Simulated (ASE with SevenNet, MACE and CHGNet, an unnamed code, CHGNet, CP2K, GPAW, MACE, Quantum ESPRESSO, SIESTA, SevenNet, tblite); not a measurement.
# Running P6_3/mmc (COD entry) Sr2MgAl3, size series (48 atoms) with machine-learned potentials

Aim: run P6_3/mmc (COD entry) Sr2MgAl3, size series (48 atoms) in machine-learned potentials and see how near its forces come to a plane-wave reference.

Method: the method is named at each step, in ASE with SevenNet, MACE and CHGNet.

### 1. Starting point

The cell holds 48 atoms: 16 Sr, 8 Mg and 24 Al. Its edges and angles: a = 12.740 Å, b = 12.740 Å, c = 10.140 Å, α = 90.0°, β = 90.0°, γ = 120.0°. It derives from Sr2MgAl3 (P6_3/mmc (measured, COD)), repeated 2×2×1. P6_3/mmc (COD entry) Sr2MgAl3 (cell 6.37, 6.37, 10.14, 90, 90, 120), 2 x 2 x 1 conventional cells; every coordinate displaced by a Gaussian of 0.08 Å. Then every atom was moved at random, 0.05 Å r.m.s. a Cartesian component.

The yardstick, on the same geometry:

| Property | Result |
| --- | --- |
| method | Kohn-Sham DFT, PBE, PAW, plane waves (unnamed code); cutoff 420 eV, Γ point, fermi-dirac smearing of 0.05 eV; PAW set soft_2 |
| r.m.s. force component | 0.2045 eV/Å |
| longest force | 0.65 eV/Å |
| pressure | -4.074 GPa |
| SCF cycles | 9 |
| time | 6 s on 8 threads of Arm Neoverse V1, shared host |
| CPU time | 42 s |

### 2. SevenNet l3i5 potential

Method: machine-learned interatomic potential SevenNet l3i5, trained on PBE(+U) plane-wave data.

Input file run.py:

```python
import numpy as np
from ase.io import read
import mlip  # loads the published weights by name

atoms = read("structure.xyz")
atoms.calc = mlip.calc("7net-l3i5")
energy = atoms.get_potential_energy()
forces = atoms.get_forces()
print(f"energy {energy:.6f} eV")
print("forces (eV/A)")
for i, (a, f) in enumerate(zip(atoms, forces)):
    print(f"{i:4d} {a.symbol:2s} {f[0]:10.5f} {f[1]:10.5f} {f[2]:10.5f}")
stress = -atoms.get_stress(voigt=False) * 160.21766
print("stress (GPa, compression positive)")
for row in stress:
    print(" ".join(f"{x:10.4f}" for x in row))
```

Input file structure.xyz:

```xyz
48
Lattice="12.73980 0.00000 0.00000 -6.36990 11.03299 0.00000 0.00000 0.00000 10.14000" Properties=species:S:1:pos:R:3 pbc="T T T"
Sr -0.02981 3.54115 0.56926
Sr 3.24381 1.85244 5.63520
Sr 3.23903 1.80908 9.46214
Sr 0.12995 3.68833 4.40999
Mg 6.31862 10.83892 10.10147
Mg 6.32805 11.02118 5.20567
Al 3.27521 3.60525 2.46615
Al 1.53725 0.78345 2.44121
Al 4.71309 0.91618 2.56816
Al -0.00363 1.80246 7.44093
Al 1.57623 4.41419 7.56414
Al -1.72936 4.70303 7.81429
Sr -3.14495 9.05036 0.54462
Sr 0.01134 7.47706 5.60215
Sr 0.05446 7.34411 9.68989
Sr -3.13501 9.20240 4.38748
Mg -3.05035 5.65077 10.12925
Mg -2.97379 5.48086 5.08714
Al 0.15906 9.12572 2.54311
Al -1.61292 6.34386 2.48491
Al 1.62184 6.41778 2.67250
Al -3.15813 7.43105 7.51283
Al -1.65293 10.05823 7.66858
Al -4.63850 10.04763 7.55653
Sr 6.46781 3.78178 0.55466
Sr 9.54670 1.82044 5.61026
Sr 9.56517 1.71872 9.57977
Sr 6.40226 3.56961 4.44264
Mg 6.42379 0.03133 10.04712
Mg 6.44124 0.06885 4.90857
Al 9.39376 3.61650 2.60456
Al 8.16812 0.67412 2.44759
Al 11.11044 0.93593 2.67442
Al 6.44398 1.77598 7.62204
Al 7.94167 4.52297 7.40727
Al 4.84654 4.48326 7.71715
Sr 3.23992 9.18199 0.53377
Sr 6.16842 7.43657 5.61350
Sr 6.48991 7.19616 9.50889
Sr 3.16336 9.22016 4.56959
Mg 3.14444 5.42183 10.08210
Mg 3.11437 5.49090 5.03735
Al 6.52673 9.20151 2.69258
Al 4.86386 6.32731 2.51989
Al 7.84816 6.51774 2.67321
Al 3.36515 7.35823 7.65306
Al 4.67576 10.10931 7.60216
Al 1.61630 10.09166 7.45706
```

The run is started by

```console
OMP_NUM_THREADS=1 python run.py > output.txt
```

The log of the run:

```text
energy -133.985184 eV
forces (eV/A)
   0 Sr    0.06111    0.08411    0.14997
   1 Sr   -0.04743   -0.12402    0.17623
   2 Sr   -0.00653   -0.11048   -0.02131
   3 Sr   -0.22140   -0.05417   -0.10197
   4 Mg    0.15111    0.08350   -0.04597
   5 Mg    0.08140   -0.05124   -0.24370
   6 Al    0.00926    0.15333    0.03829
   7 Al   -0.00125   -0.04936    0.08352
   8 Al   -0.01485   -0.01950   -0.17684
   9 Al    0.02670    0.02324    0.37323
  10 Al    0.01791    0.15209    0.02315
  11 Al    0.13861   -0.13452   -0.42740
  12 Sr   -0.01681    0.35701    0.25808
  13 Sr    0.01119   -0.23424    0.40505
  14 Sr    0.09417   -0.08795   -0.39793
  15 Sr   -0.13069   -0.04970   -0.08235
  16 Mg   -0.20673   -0.21683    0.17562
  17 Mg   -0.30476    0.06498   -0.04265
  18 Al   -0.03515    0.13337   -0.09924
  19 Al    0.04036    0.00596    0.17058
  20 Al   -0.00923    0.01927   -0.29059
  21 Al    0.07183   -0.22938    0.11136
  22 Al    0.19024    0.09434   -0.14723
  23 Al   -0.19747    0.14503    0.10154
[...]
40 Mg    0.09870    0.04084    0.10079
  41 Mg    0.14199    0.00595    0.19514
  42 Al   -0.11907    0.14644   -0.25330
  43 Al   -0.25595   -0.06836   -0.02076
  44 Al    0.21473   -0.14464   -0.23007
  45 Al   -0.19282   -0.14899   -0.08403
  46 Al    0.06819    0.00141    0.08523
  47 Al   -0.10478    0.14734    0.22498
stress (GPa, compression positive)
   -3.9397    -0.0368     0.0094
   -0.0368    -3.9767    -0.0037
    0.0094    -0.0037    -4.4799
```

Hardware: 1 thread of Arm Neoverse V1, shared host.

Banners, paths, timers and routine set-up lines are dropped from the logs unmarked, and long logs keep their key lines alone; longer cuts are marked.

Compared with the plane-wave run:

| Quantity | Value |
| --- | --- |
| r.m.s. force component | 0.1775 eV/Å |
| r.m.s. difference of force components | 62.18 meV/Å |
| longest difference of force vectors | 194.9 meV/Å |
| force difference over r.m.s. force | 30.4 % |
| slope of forces against the reference's | 0.8305 |
| correlation of force components | 0.9568 |
| pressure | -4.132 GPa |
| pressure difference | -0.0577 GPa |

Length of the force difference by element (eV/Å):

| element | atoms | mean | most |
| --- | --- | --- | --- |
| Al | 24 | 0.10 | 0.19 |
| Mg | 8 | 0.13 | 0.18 |
| Sr | 16 | 0.081 | 0.11 |

Local excerpt of 13 atoms (numbers count through the whole input) about Al22, picked at random; x, y, z are measured from there.

```csv
atom,x,y,z,distance (Å),bonds,Fx,Fy,Fz (eV/Å)
Al22,0.00,0.00,0.00,0.00,12,0.072,-0.229,0.111
Al24,-1.48,2.62,0.04,3.01,12,-0.197,0.145,0.102
Al23,1.51,2.63,0.16,3.03,12,0.190,0.094,-0.147
Al12,1.43,-2.73,0.30,3.09,12,0.139,-0.135,-0.427
Mg18,0.18,-1.95,-2.43,3.12,12,-0.305,0.065,-0.043
Mg17,0.11,-1.78,2.62,3.17,12,-0.207,-0.217,0.176
Al35,-1.64,-2.91,-0.11,3.34,12,0.105,0.025,0.291
Sr13,0.01,1.62,3.17,3.56,16,-0.017,0.357,0.258
Sr16,0.02,1.77,-3.13,3.59,16,-0.131,-0.050,-0.082
Sr39,-3.09,-0.23,2.00,3.69,16,-0.194,0.273,-0.242
Sr14,3.17,0.05,-1.91,3.70,16,0.011,-0.234,0.405
Sr15,3.21,-0.09,2.18,3.88,16,0.094,-0.088,-0.398
Sr38,-3.41,0.01,-1.90,3.91,16,0.465,-0.255,0.282
```

Atoms are counted from 1 here, from 0 in the log.

Forces lie 30 % from the reference's.

### 3. MACE MP-0b2 small potential

Method: machine-learned interatomic potential MACE MP-0b2 small, trained on PBE(+U) plane-wave data.

run.py: that of step 2 with these lines changed.

```diff
@@ -5,3 +5,3 @@
 atoms = read("structure.xyz")
-atoms.calc = mlip.calc("7net-l3i5")
+atoms.calc = mlip.calc("mace-mp-0b2-small")
 energy = atoms.get_potential_energy()
```

structure.xyz is that of step 2.

The log of the run:

```text
energy -134.789868 eV
forces (eV/A)
   0 Sr    0.07256    0.06607    0.25514
   1 Sr   -0.06093   -0.14273    0.26420
   2 Sr   -0.06764   -0.15027   -0.08779
   3 Sr   -0.25109   -0.12748   -0.20026
   4 Mg    0.27370    0.10034    0.01093
   5 Mg    0.08233    0.00567   -0.28487
   6 Al   -0.00606    0.15474    0.01546
   7 Al   -0.01392    0.00173    0.13465
   8 Al    0.02102    0.01813   -0.23987
   9 Al    0.05691    0.05325    0.41705
  10 Al    0.03436    0.21974    0.04228
  11 Al    0.06994   -0.10313   -0.69603
  12 Sr   -0.05034    0.51162    0.40586
  13 Sr    0.04524   -0.27833    0.48751
  14 Sr    0.20553   -0.04696   -0.54379
  15 Sr   -0.07319   -0.04800   -0.14491
  16 Mg   -0.12712   -0.39750    0.25671
  17 Mg   -0.29961    0.03386   -0.03090
  18 Al   -0.09861    0.10807   -0.04484
  19 Al   -0.09035   -0.05450    0.23982
  20 Al    0.09210    0.00083   -0.33820
  21 Al    0.01855   -0.14108    0.12364
  22 Al    0.13244    0.03185   -0.15584
  23 Al   -0.14129    0.03556    0.09309
[...]
40 Mg    0.12303    0.04966    0.07535
  41 Mg    0.09273    0.06902    0.18222
  42 Al   -0.19705    0.16346   -0.33436
  43 Al   -0.22732    0.00591   -0.00634
  44 Al    0.09028   -0.13558   -0.22766
  45 Al   -0.29006   -0.16922   -0.04867
  46 Al    0.16026   -0.01645    0.06186
  47 Al   -0.11055    0.13545    0.28766
stress (GPa, compression positive)
   -4.5771    -0.0344    -0.0457
   -0.0344    -4.5894    -0.0187
   -0.0457    -0.0187    -4.8302
```

Numbers from this run, and their distance from the reference:

| Item | Value |
| --- | --- |
| r.m.s. force component | 0.2203 eV/Å |
| r.m.s. difference of force components | 79.86 meV/Å |
| longest difference of force vectors | 364.7 meV/Å |
| force difference over r.m.s. force | 39.05 % |
| slope of forces against the reference's | 1.004 |
| correlation of force components | 0.932 |
| pressure | -4.666 GPa |
| pressure difference | -0.5912 GPa |

Against the first run (30 %), the force difference from the reference is 39 %.

### 4. CHGNet r2SCAN potential

Method: machine-learned interatomic potential CHGNet r2SCAN, trained on r2SCAN plane-wave data.

run.py: that of step 3 with these lines changed.

```diff
@@ -5,3 +5,3 @@
 atoms = read("structure.xyz")
-atoms.calc = mlip.calc("mace-mp-0b2-small")
+atoms.calc = mlip.calc("chgnet-r2scan")
 energy = atoms.get_potential_energy()
```

structure.xyz is that of step 3.

The log of the run:

```text
CHGNet vr2scan initialized with 412,525 parameters
CHGNet will run on cpu
energy -445.007141 eV
forces (eV/A)
   0 Sr    0.04571    0.02857    0.06051
   1 Sr   -0.05193   -0.07725    0.07687
   2 Sr   -0.04002   -0.06188    0.04216
   3 Sr   -0.15555   -0.03436   -0.02153
   4 Mg    0.10462    0.09600   -0.00296
   5 Mg    0.07204   -0.00315   -0.10680
   6 Al    0.04501    0.05077    0.02912
   7 Al   -0.03277   -0.06692    0.07984
   8 Al   -0.07621    0.06662   -0.12939
   9 Al    0.06735    0.02254    0.17425
  10 Al   -0.02634    0.00009    0.04053
  11 Al   -0.07089    0.01973   -0.26448
  12 Sr   -0.02441    0.22692    0.15989
  13 Sr   -0.02121   -0.16423    0.21864
  14 Sr    0.07363   -0.05473   -0.25593
  15 Sr   -0.03767    0.00095   -0.00671
  16 Mg   -0.13167   -0.19429    0.06274
  17 Mg   -0.17482    0.02221   -0.00889
  18 Al    0.01327    0.07999   -0.03766
  19 Al   -0.00297   -0.03398    0.09624
  20 Al    0.02984    0.03805   -0.16215
  21 Al    0.04835   -0.02106    0.05674
  22 Al   -0.01725   -0.02565   -0.09817
  23 Al    0.06232   -0.01820    0.01777
[...]
40 Mg    0.04536    0.02602    0.03452
  41 Mg    0.10437   -0.01009    0.05665
  42 Al   -0.02644    0.06278   -0.16495
  43 Al   -0.08315   -0.03700    0.00231
  44 Al   -0.00679   -0.03252   -0.08930
  45 Al   -0.08261   -0.00772   -0.02110
  46 Al   -0.02911   -0.04867    0.00076
  47 Al   -0.00162    0.07941    0.15801
stress (GPa, compression positive)
   -4.0589    -0.0135    -0.0026
   -0.0135    -4.1178    -0.0130
   -0.0026    -0.0130    -3.5603
```

Compared with the plane-wave run:

```yaml
r_m_s_force_component: 0.09725 eV/Å
r_m_s_difference_of_force_components: 127 meV/Å
longest_difference_of_force_vectors: 331 meV/Å
force_difference_over_r_m_s_force: 62.09 %
slope_of_forces_against_the_reference_s: 0.4203
correlation_of_force_components: 0.8839
pressure: -3.912 GPa
pressure_difference: 0.1621 GPa
```

Against the first run (30 %), the force difference from the reference is 62 %; this potential was trained at another functional than the reference's, which explains only part of so large a difference.

### 5. The ladder

Differences are against the plane-wave reference, forces as r.m.s. over components; share is that over the reference's r.m.s. force, slope the least-squares factor from reference forces to these. Total energies of different programs have different zeros and aren't compared.

```csv
run,"Δ force, r.m.s. (meV/Å)",share (%),slope,Δ pressure (GPa),cores,CPU time,memory (GiB)
reference,-,-,-,-,8,42 s,1.3
SevenNet l3i5 potential,62.2,30.4,0.831,-0.0577,1,-,-
MACE MP-0b2 small potential,79.9,39.0,1.004,-0.591,1,-,-
CHGNet r2SCAN potential,127,62.1,0.420,0.162,1,-,-
```

CPU time is summed over cores on a shared host, where runs went side by side, so it is rough.

### 6. What came out

| Property | Result |
| --- | --- |
| nearest in forces | SevenNet l3i5 potential, 30 % |

**Reading.** Machine-learned potentials differ by 30 % (SevenNet l3i5 potential) to 62 % (CHGNet r2SCAN potential); they were trained on other programs' data, some at another functional. Among those trained on PBE data the slope goes as low as 0.83. Machine-learned potentials mimic data converged in k, so the reference's own k-point error enters their differences. The reference's stress is far from hydrostatic: its diagonal is -6.1, -6.2, 0.1 GPa, compression counted positive. The reference's pressure of -4.1 GPa says that the cell would shrink at this level of theory. The electronic-structure runs sample only Γ, in a cell whose shortest periodic width is 10 Å, which is coarse for a cell with partly filled levels.

[Also dropped from logs without a mark: logging warnings of Python, and SIESTA's first energy breakdown and zero terms.]

[Logs are printed without paths, hosts, clocks, repeated set-up lines and the standing remarks that a program may print on its own settings, such as how far it seeks lower states.]

[Hosts, paths, dates, database ids (printed as entryN), source tags and the programs' standing remarks are cut or masked in the printed files.]

[This study's Quantum ESPRESSO runs used version 7.5.]
